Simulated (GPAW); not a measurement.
FeS2 (Marcasite), treated twice.

The database entry behind the starting cell differs from later determinations by our own check (an axis about 0.6 % short against later determinations), so it need not match the best structure at ambient conditions.

```xyz
6
Lattice="4.4400 0.0000 0.0000 0.0000 5.3900 0.0000 0.0000 0.0000 3.3700" Properties=species:S:1:pos:R:3 pbc="T T T"
Fe    0.0000    0.0000    0.0000
Fe    2.2200    2.6950    1.6850
S     0.9013    2.0212    0.0000
S     1.3187    4.7162    1.6850
S     3.5387    3.3687    0.0000
S     3.1213    0.6737    1.6850
```

The cell and positions come from the Crystallography Open Database and are kept as given unless a step says otherwise.

The first (GPAW, G0W0 on LDA, PAW, 4×4×4 mesh, 131 bands, screening to 80 eV, Godby-Needs plasmon pole) moved the gap on the mesh from 0.76 eV to 1.25 eV.

**Question.** What gap does the second give (GPAW, G0W0 with rALDA vertex on LDA, PAW, 4×4×4 mesh, 60 bands, screening to 48 eV, Godby-Needs plasmon pole)?

1.53 eV, that is +0.28 eV from the first. 

These stock PAW sets were not made for GW.

The 4×4×4 mesh is coarse for this cell, which bears on the long-range parts of exchange and screening.

Wall times in the study that this comes from, which may hold more runs than are used here (GPAW, LDA, FeS2, 6 atoms, k-mesh 4×4×4, cutoff 600 eV), all on 4 MPI ranks of Intel Xeon Platinum 8375C at 2.90GHz (Ice Lake), shared host:

| run | bands | screening cutoff | frequencies | wall time |
| --- | --- | --- | --- | --- |
| states at fixed density | 141 | – | – | 69 s |
| GW | 131 | 80 eV | plasmon pole | 15 min |
| GW | 60 | 48 eV | plasmon pole | 3.6 min |

Each time is that of one step. Some steps read the files of earlier runs, which need not all be listed here.

[Paths, hosts, dates, memory and timing lines, banners, echoed tables and standing remarks are left out of the program output.]

[Logs are printed without paths, hosts, clocks, repeated set-up lines and the standing remarks that a program may print on its own settings, such as how far it seeks lower states.]

[Runs of the session that timed out or met a known fault of the program may be left out.]

[Hosts, paths, dates, database ids (printed as entryN), source tags and the programs' standing remarks are cut or masked in the printed files.]
